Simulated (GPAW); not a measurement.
```cif
data_k
_symmetry_space_group_name_H-M 'P 1'
_symmetry_Int_Tables_number 1
_cell_length_a 8.6647
_cell_length_b 11.6835
_cell_length_c 27.9317
_cell_angle_alpha 90.000
_cell_angle_beta 90.000
_cell_angle_gamma 160.714
_cell_volume 933.93
loop_
_atom_site_label
_atom_site_type_symbol
_atom_site_fract_x
_atom_site_fract_y
_atom_site_fract_z
_atom_site_occupancy
K1 K 0.08422 0.08423 0.76707 1
K2 K 0.74902 0.24902 0.69100 1
K3 K 0.41674 0.41673 0.61460 1
K4 K 0.08333 0.58333 0.53818 1
K5 K 0.75000 0.75000 0.46182 1
K6 K 0.41660 0.91660 0.38540 1
K7 K 0.08431 0.08431 0.30900 1
K8 K 0.74911 0.24911 0.23293 1
_calc_subject 'Bands by layer and vacuum level of the (211) face of bcc K (8-atom slab)'
_calc_method 'DFT, PBEsol, PAW datasets of GPAW, plane waves, scalar-relativistic'
_calc_program 'GPAW 26.7.0'
_calc_settings_of_one_run 'cutoff 420 eV, 14×14×1 k-mesh, Fermi-Dirac occupations, smearing width 0.05 eV, gpaw pw, DOS method Gaussian, spectral half width 0.2 eV, supercell matrix ([1, 0, 0], [0, 1, 0], [0, 0, 1]), weights of the smooth orbitals' Fourier coefficients, renormalised'
_calc_cost '3 runs, 39 min in all on 4 MPI ranks of Intel Xeon 6975P-C (Granite Rapids), shared host (the runs of this entry)'
_calc_work_function '2.23 eV'
_calc_states_held_at_the_top '2.79 eV at (½,0) (42 % on each face); 2.81 eV at (½,0) (45 % on each face)'
```

[Logs are printed without paths, hosts, clocks, repeated set-up lines and the standing remarks that a program may print on its own settings, such as how far it seeks lower states.]

[Hosts, paths, dates, database ids (printed as entryN), source tags and the programs' standing remarks are cut or masked in the printed files.]

[Maps of the electrostatic potential energy from the unnamed code leave out the sawtooth potential of an applied field or a dipole correction, so their vacuum need not be flat; work functions include it.]
